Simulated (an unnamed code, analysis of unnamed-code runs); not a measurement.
# V_O (F centre) in SiO2 (P3_121), charge 0, part 2 of 2

Wanted: the geometry of V_O (F centre) at charge 0 in SiO2 (P3_121), and the states that it brings. We take a cell of 72 host atoms with 1 O taken out.

unnamed code; plane-wave PAW DFT, PBEsol; relaxation and single points of a defect supercell.

So far. Step 2 (Relaxation, PBEsol): Among the atoms that came to bonding distance: Si12–Si27 2.44 Å (from 3.08).

### 3. Single point on the relaxed structure

Level of this step: plane-wave PAW DFT, PBEsol; single point of a neutral defect supercell on the structure relaxed with PBEsol (unnamed code).

This run also reports how far each state near the gap is spread.

The input, q0.point/input.yaml:

```yaml
crystal:
  checkpoint: "../q0.relax_smeared.run"
  host: checkpoint
basis:
  ecutwfc: 420
  xc_grid: 2
hamiltonian:
  xc: pbesol
kpoints:
  mp_grid: { grid: [1, 1, 1] }
scf:
  occupations: { method: fermi_dirac, width: 0.01 }
  max_iter: 60
output:
  forces: true
  eigenvalues: true
  charged_corrections:
    epsilon: [2.48, 2.48, 2.52]
    static_epsilon: [4.62, 4.62, 4.84]
    defect_position: [0.293665, 0.426878, 0.559606]
  eigenstates: { localisation: true }
  populations: true
  band_densities: [{ bands: [v1, v1] }, { bands: [c1, c1] }]
  write_density: true
  write_potential: true
  volumetric_format: npy
checkpoint:
  read: "../q0.relax_smeared.run"
  write: "../q0.point.run"
  compress: false
  write_wavefunctions: false
  write_every: 100000
```

Started as:

```sh
dft run input.yaml --threads 4 --pin off --max-ram 7536MiB --backend cpu --events-out ev --progress --plain --runs-dir out
```

Numbers of over 12 decimals in the logs are rounded to 6 here.

The program printed:

```text
[...]
crystal.checkpoint: the structure is that of <dir>, a `relax` run, at its step 8: its result, under pbesol at a charge of 0 e; 71 atoms read, 0 with a starting moment; crystal.structure_sha256 for this input is
[...]
Crystal: 71 atoms, lattice volume = 924.290 Å³
Basis set: ecut = 420 eV, 18049 PW (Γ), exchange–correlation on 144×144×150 points (8 copies of the dense FFT grid, shifted against one another)
Bands: 260, of which v1, the nominal top of the filled ones, is band 189 counted from 1 (188 counted from 0)
Symmetry: 1 space group operations
[...]
k-points: 1
[...]
SCF iter   1: F=—  HF=-41355.118063 eV  |F-HF|=—  |Δ(HF+E_count)|=         —  Δρ=2.58e-6  dr2=5.99e-8  ethr=5.01e-11  ⟨swp⟩=5.0  Hψ=622  notcnv=0
[...]
SCF iter   2: F=-41355.118063 eV  HF=-41355.118063 eV  |F-HF|=1.40e-8  |Δ(HF+E_count)|=   1.06e-8  Δρ=1.19e-6  dr2=1.68e-8  ethr=1.59e-11  ⟨swp⟩=8.0  Hψ=1446  notcnv=0
SCF 1 converged in 2 iterations: F = -41355.118063 eV  dr2 = 1.68e-8
[...]
SCF converged after 2 iterations
Free energy (F): -41355.118063 eV
[...]
Internal energy: -41355.118063 eV  (E = F + TS)
E sigma→0 (E₀):  -41355.118063 eV
Fermi energy:    5.313991 eV
[...]
--- Forces (eV/Å), atoms counted from 1 ---
  atom   1  Si    -0.00020031     0.00013193     0.00048719
  atom   2  Si     0.00314475    -0.00097938     0.00363255
  [... 3 atoms left out ...]
  atom   6  O      0.00226272    -0.00136561    -0.00271653
  atom   7  O     -0.00021479    -0.00190676    -0.00213877
  [... 4 atoms left out ...]
  atom  12  Si    -0.00008185     0.00022297    -0.00119271
  atom  13  O     -0.00005051    -0.00320828    -0.00122133
  [... 3 atoms left out ...]
  atom  17  O     -0.00176947     0.00082625     0.00122140
  [... 4 atoms left out ...]
  atom  22  O     -0.00084454     0.00007946    -0.00178149
  [... 4 atoms left out ...]
  atom  27  Si    -0.00013671     0.00118961     0.00131014
  [... 1 atom left out ...]
  atom  29  Si    -0.00028552    -0.00015281     0.00335651
  atom  30  O     -0.00219842     0.00176448    -0.00105083
  atom  31  O      0.00077203     0.00358244     0.00389385
  [... 40 atoms left out ...]
  max |Σ_I F_I| component: 9.52e-6 eV/Å
--- Band table (eV) ---
[...]
--- Löwdin populations: 71 sites ---
  site symbol       q [e]
     0     Si      2.2342
     1     Si      2.2368
  [... 3 atoms left out ...]
     5      O      6.7644
     6      O      6.7667
  [... 4 atoms left out ...]
    11     Si      2.6491
    12      O      6.7697
  [... 3 atoms left out ...]
    16      O      6.7678
  [... 4 atoms left out ...]
    21      O      6.7746
  [... 4 atoms left out ...]
    26     Si      2.6328
  [... 1 atom left out ...]
    28     Si      2.2377
    29      O      6.7688
    30      O      6.7627
  [... 40 atoms left out ...]
  spilling = 0.013741 (of n_electrons = 378.000000)
--- Band densities, each state counted as filled ---
  window                                       electrons  max residual (eV)  cut levels
  bands: [v1, v1]                               2.000000             2.7e-9           0
  bands: [c1, c1]                               2.000000             3.5e-5           0
```

Run time: 3.2 s. Hardware: 4 threads of Intel Xeon Platinum 8488C (Sapphire Rapids), shared host; peak memory 1.1 GiB.

States next to the filling edge at the first k-point, on the run's own zero (eigenstates.tsv). The participation number counts the atoms that a state is spread over, of 71; bands count from 0.

```tsv
spin	band	energy (eV)	occupation	participation	largest share on	share
both	183	2.054	2.00	27.6	O58	0.09
both	184	2.084	2.00	28.2	O23	0.07
both	185	2.154	2.00	32.7	O34	0.07
both	186	2.164	2.00	25.4	O21	0.08
both	187	2.211	2.00	30.3	O6	0.09
both	188	2.605	2.00	8.8	Si12	0.20
both	189	8.023	0.00	66.9	O26	0.02
both	190	8.883	0.00	8.9	Si27	0.22
both	191	8.947	0.00	8.5	Si12	0.22
both	192	9.500	0.00	12.3	Si12	0.18
both	193	9.869	0.00	52.4	O53	0.04
```

Under PBEsol at the zone centre alone, the highest filled state is spread over 9 of 71 atoms, and the lowest empty one, 5.42 eV above it, is spread over 67 of 71 atoms.

Valence electrons by atom (Löwdin), nearest atoms first, with the excess over far atoms of the same element, which can also hold differences between inequivalent host sites (the log counts sites from 0):

```tsv
atom	distance from the centre (Å)	electrons	excess
Si27	1.24	2.633	0.399
Si12	1.42	2.649	0.415
O30	2.12	6.769	-0.005
O6	2.41	6.764	-0.009
O31	2.44	6.763	-0.011
O7	2.46	6.767	-0.007
O17	2.55	6.768	-0.006
O13	2.71	6.770	-0.004
```

Smooth density of the highest filled band in the bc plane at fractional x = 0.294, through the centre, with atoms of Si and O within 0.45 Å of it.

Ten steps, logarithmic in the rise over the least value, from '_' (0.00 Å⁻³) to '@' (0.27 Å⁻³), each cell a mean:
```
________________________________________________________
________________________________________________________
________________________________________________________
____________________________......______________________
____________________________..::::..____________________
______________________________......____________________
__________________::::::..__..__________________________
________::--..__::==******--..________..________________
__..__..++**==..==##%%@@%%##--....__..::....____________
..::....==**==::**%%@@@@@@%%++::====..::::::..__..::..__
......__..::..::**@@@@@@@@##++::++**--..::::..__..::..__
______________::--**%%%%##++--__--==::__________________
______________....--++++==--..____....__________________
____________________........____________________________
________________________________________________________
____..__________________________________________________
__::::..________________________________________________
____....________________________________________________
________________________________________________________
________________________________________________________
________________________________________________________
__________________________________________________..____
________________________..__________________________..__
________________________________________________________
```
Columns run along b (9.9 Å), rows up along c (10.9 Å). Atoms in or near the plane, at fractional coordinates: Si at (0.26, 0.00), O at (0.42, 0.06), Si at (0.28, 0.52), Si at (0.76, 0.00), O at (0.92, 0.07), Si at (0.47, 0.65), Si at (0.75, 0.49), O at (0.89, 0.58).

Smooth density of the lowest empty band in the bc plane at fractional x = 0.294, through the centre, with atoms of Si and O within 0.45 Å of it.

Values in units of 1e-2 Å⁻³, 13 rows by 16 columns, each cell a mean:
```
0.2 0.3 0.3 0.2 0.3 0.5 0.2 0.2 0.2 0.3 0.2 0.2 0.3 0.6 0.3 0.2
0.2 0.2 0.2 0.2 0.2 0.3 0.3 0.2 0.2 0.2 0.2 0.1 0.2 0.3 0.3 0.2
0.0 0.1 0.2 0.3 0.2 0.2 0.1 0.1 0.0 0.1 0.2 0.3 0.2 0.3 0.3 0.1
0.1 0.1 0.2 0.2 0.1 0.1 0.0 0.0 0.0 0.1 0.2 0.2 0.2 0.3 0.3 0.3
0.2 0.1 0.1 0.0 0.0 0.1 0.3 0.1 0.1 0.1 0.1 0.1 0.1 0.1 0.2 0.1
0.1 0.0 0.1 0.0 0.1 0.5 0.6 0.2 0.0 0.0 0.2 0.0 0.1 0.2 1.1 0.2
0.2 0.2 0.2 0.2 0.1 0.1 0.1 0.0 0.1 0.1 0.1 0.2 0.1 0.2 0.1 0.1
0.2 0.2 0.2 0.2 0.1 0.1 0.1 0.1 0.2 0.2 0.3 0.3 0.3 0.4 0.3 0.2
0.1 0.1 0.1 0.2 0.2 0.2 0.2 0.1 0.1 0.1 0.2 0.3 0.2 0.3 0.3 0.2
0.2 0.2 0.1 0.2 0.3 0.3 0.3 0.2 0.0 0.1 0.2 0.3 0.3 0.3 0.4 0.2
0.4 0.2 0.1 0.1 0.2 0.3 0.3 0.4 0.2 0.3 0.1 0.1 0.2 0.3 0.3 0.5
0.3 0.3 0.1 0.1 0.3 0.1 1.0 0.5 0.3 0.3 0.1 0.0 0.2 0.1 1.4 0.7
0.1 0.2 0.1 0.2 0.3 0.1 0.9 0.5 0.1 0.2 0.1 0.2 0.3 0.2 1.1 0.6
```
Columns run along b (9.9 Å), rows up along c (10.9 Å). Atoms in or near the plane, at fractional coordinates: Si at (0.26, 0.00), O at (0.42, 0.06), Si at (0.28, 0.52), Si at (0.76, 0.00), O at (0.92, 0.07), Si at (0.47, 0.65), Si at (0.75, 0.49), O at (0.89, 0.58).

Electrostatic potential energy in the bc plane at fractional x = 0.294, through the centre, with atoms of Si and O within 0.45 Å of it. With pseudopotentials it is smooth inside the atoms' cores, unlike the true potential.

Ten even steps from '_' (-46 eV) to '@' (10 eV), each cell a mean:
```
@@@@@@@@@@##--____--##@@@@@@@@@@@@@@@@##--____--##@@@@@@
@@@@@@@@@@%%##**++##%%@@@@@@@@@@@@@@@@%%##++++##%%@@@@@@
@@@@@@@@@@@@@@@@@@@@@@@@@@@@@@@@@@@@@@@@@@@@%%@@@@@@@@@@
@@@@@@@@@@@@@@@@@@@@@@@@@@@@@@@@@@@@@@@@@@@@@@@@@@@@@@@@
%%%%@@@@@@@@@@@@@@@@@@@@@@@@@@@@@@@@@@@@@@@@@@@@@@@@@@@@
****%%@@@@@@@@@@@@@@@@@@@@%%##%%@@@@@@@@@@@@@@@@@@@@@@%%
====##%%@@@@@@@@@@@@@@%%##****##%%@@@@@@@@@@@@@@@@@@%%**
__..++%%@@@@@@@@@@@@@@##==....==##@@@@@@@@@@@@@@@@%%##--
::--**####%%@@@@@@@@%%##--____--##%%@@@@@@@@@@@@##****++
####%%%%****%%##**##%%%%**====**##****%%%%%%%%##::__::**
@@@@@@@@%%%%**::__::**%%%%%%%%%%%%****##++--==++::..--##
@@@@@@@@@@%%==______==%%@@@@@@@@@@@@%%++..____--****%%@@
@@@@@@@@@@%%**--..--**%%@@@@@@@@@@@@%%**..____==%%@@@@@@
@@@@@@@@@@@@%%%%##%%%%@@@@@@@@@@@@@@@@%%**==++##%%@@@@@@
@@@@@@@@@@@@@@@@@@@@@@@@@@@@@@@@@@@@@@@@@@%%%%@@@@@@@@@@
@@@@@@@@@@@@@@@@@@@@@@@@@@@@@@@@@@@@@@@@@@@@@@@@@@@@@@@@
##++**@@@@@@@@@@@@@@@@@@@@@@@@%%@@@@@@@@@@@@@@@@@@@@@@@@
**==++%%@@@@@@@@@@@@@@@@@@%%##**##@@@@@@@@@@@@@@@@@@@@%%
====**%%@@@@@@@@@@@@@@@@%%**====**%%@@@@@@@@@@@@@@@@%%**
....==##@@@@@@@@@@@@@@@@##==____==##@@@@@@@@@@@@@@@@##==
::::++%%%%@@@@@@@@@@@@%%##++::::++##%%@@@@@@@@@@@@##**++
####%%%%%%%%%%%%%%%%++::..==**##%%%%%%%%%%%%%%%%++....==
%%@@@@@@@@%%++----++--____--%%@@@@@@@@%%++----++--____==
@@@@@@@@@@**::____::**==++%%@@@@@@@@@@**::____::**++**%%
```
Columns run along b (9.9 Å; values clipped at the 3rd and 97th percentile), rows up along c (10.9 Å). Atoms in or near the plane, at fractional coordinates: Si at (0.26, 0.00), O at (0.42, 0.06), Si at (0.28, 0.52), Si at (0.76, 0.00), O at (0.92, 0.07), Si at (0.47, 0.65), Si at (0.75, 0.49), O at (0.89, 0.58).

From the caveats of place-levels on the PBEsol run of this state at the zone centre alone, each cut to its opening words:

- charge 0: its only k-point is the zone centre, where a defect's energies can be off by tenths of an eV or more
- charge 0: its displacements don't fall off away from the defect: farther atoms stand 0.06 Å off the host's places

### 4. Results

```
charge                                                                 : 0
total moment                                                           : none, the run has no spin polarisation
energy gained in the first finished relaxation of this state as set up : 3.65 eV, from the randomly displaced start
largest displacement from the ideal sites                              : 0.59 Å
atoms nearest to the centre                                            : Si 1.24, Si 1.42, O 2.12, O 2.41, O 2.44, O 2.46 Å
highest filled state at the first k-point                              : spread over 9 of 71 atoms
lowest empty state at the first k-point                                : 5.42 eV above it, spread over 67 of 71 atoms
```

At charge 0 the cell relaxes by 3.65 eV from its start (a figure that depends in part on that start) in its first finished relaxation; after the last one (PBEsol) atoms stand up to 0.59 Å from the ideal sites; at the first k-point the highest filled state is spread over 9 of 71 atoms and the lowest empty one lies 5.42 eV above it. place-levels (PBEsol) holds charge 0 at 0 μB. The energy fell by 3.650 eV from the randomly displaced start; against the sites as typed, O30 ends farthest off, by 0.59 Å, once the mean shift is taken out. What this leaves open: sampling at the zone centre alone can move energies of charged and open-shell states by tenths of an eV or more in cells of this size; PBEsol makes the gap too small and tends to spread out bound carriers.

[Logs are printed without paths, hosts, clocks, repeated set-up lines and the standing remarks that a program may print on its own settings, such as how far it seeks lower states.]

[Hosts, paths, dates, database ids (printed as entryN), source tags and the programs' standing remarks are cut or masked in the printed files.]

[A defect's name tells the site on which it was built; relaxed atoms can leave that site.]

[For some hosts the program warned that the k-mesh of the response run may be too coarse for force constants and the static dielectric constant; such warnings are not shown here.]
